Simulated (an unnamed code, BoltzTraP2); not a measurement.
## RbLuS2: polar coupling, polarons and model mobilities: zone-centre phonons and dielectric response

unnamed code; DFT PBEsol, scalar-relativistic, plane waves, PAW.

Polar scattering is set by the two dielectric constants and the longitudinal optical modes, which linear response at the zone centre gives.

The input, input.yaml:

```yaml
crystal:
  lattice:
    - [1.9954998884, 1.1521022311, 7.6126670252]
    - [-1.9954998884, 1.1521022311, 7.6126670252]
    - [0.0, -2.3042049622, 7.6126669496]
  atoms:
    - { symbol: Rb, position: [1.0, 0.0, 0.0] }
    - { symbol: Lu, position: [0.5, 0.5, 0.5] }
    - { symbol: S, position: [0.2292711957, 0.2292711957, 0.2292711957] }
    - { symbol: S, position: [0.7707288043, 0.7707288043, 0.7707288043] }
kpoints:
  mp_grid: { grid: [9, 9, 9] }
hamiltonian:
  xc: pbesol
scf:
  occupations: { method: fixed }
output:
  eigenvalues: true
phonons:
  method: dfpt
  dielectric: true
  rigid_motions: translations
```

Started as:

```console
$ dft run input.yaml --threads 2 --pin off --max-ram 5120MiB --backend cpu --events-out ev --progress --plain --runs-dir out
```

**Question.** What does this run give for the Born charge?

Neutrality makes the Born charges add up to zero. The most electronegative element, S, alone carries negative charge. Symmetry leaves 3 kinds of site among the 4 atoms, and equivalent atoms share their principal values.

ε∞:

```
5.43 0.00 0.00
0.00 5.43 0.00
0.00 0.00 4.30
```

ε₀ (ions relaxed, fixed cell):

```
15.00  0.00  0.00
 0.00 15.00  0.00
 0.00  0.00  8.81
```

Born charge (rows field, columns displacement) (e), principal values of the symmetric part by kind of site:

| atom | atoms with these values | low | middle | high | mean |
| --- | --- | --- | --- | --- | --- |
| Rb1 | 1 | 1.03 | 1.03 | 1.93 | 1.33 |
| Lu2 | 1 | 1.74 | 4.27 | 4.27 | 3.43 |
| S3 | 2 | -2.65 | -2.65 | -1.84 | -2.38 |

In full for Rb1:

```
1.03 0.00 0.00
0.00 1.03 0.00
0.00 0.00 1.93
```

Transverse modes. Lines of the infrared spectrum (strongest = 100):

| position (cm⁻¹) | label | IR intensity ((D/A)^2/amu), degenerate modes summed, relative |
| --- | --- | --- |
| 65 | Eu | 0.0 |
| 110 | A2u | 6.2 |
| 165 | Eu | 100 |
| 208 | Eg | 0.0 |
| 228 | A2u | 18 |
| 268 | A1g | 0.0 |

No LO-TO term; unit eigenvectors of the mass-weighted matrix. Modes at Γ, with each element's share of the kinetic energy:

| mode | frequency (cm⁻¹) | symmetry | Rb % | Lu % | S % |
| --- | --- | --- | --- | --- | --- |
| 1 | 0.0 | - | 26 | 54 | 20 |
| 2 | 0.0 | - | 26 | 54 | 20 |
| 3 | 0.0 | - | 26 | 54 | 20 |
| 4 | 65.4 | Eu | 72 | 27 | 1 |
| 5 | 65.4 | Eu | 72 | 27 | 1 |
| 6 | 109.5 | A2u | 74 | 17 | 9 |
| 7 | 165.1 | Eu | 2 | 19 | 79 |
| 8 | 165.1 | Eu | 2 | 19 | 79 |
| 9 | 208.5 | Eg | 0 | 0 | 100 |
| 10 | 208.5 | Eg | 0 | 0 | 100 |
| 11 | 228.0 | A2u | 0 | 29 | 71 |
| 12 | 268.5 | A1g | 0 | 0 | 100 |

Displacements in mode 4 (65.4 cm⁻¹), the largest set to 1:
```
Rb1  0.00  1.00  0.00
Lu2  0.00 -0.43  0.00
S3   0.00 -0.16  0.00
S4   0.00 -0.16  0.00
```

Displacements in mode 12 (268.5 cm⁻¹), the largest set to 1:
```
Rb1  0.00  0.00  0.00
Lu2  0.00  0.00  0.00
S3   0.00  0.00 -1.00
S4   0.00  0.00  1.00
```

Cost of the run (unnamed code, DFPT phonons, PBEsol, RbLuS2, 4 atoms, k-mesh 9×9×9, cutoff 420 eV): 10 min of wall time on 2 threads of Intel Xeon Platinum 8259CL at 2.50GHz (Skylake/Cascade Lake), shared host.

[Launcher and loader lines and one remark on files are left out of these logs.]

[Logs are printed without paths, hosts, clocks, repeated set-up lines and the standing remarks that a program may print on its own settings, such as how far it seeks lower states.]

[Hosts, paths, dates, database ids (printed as entryN), source tags and the programs' standing remarks are cut or masked in the printed files.]
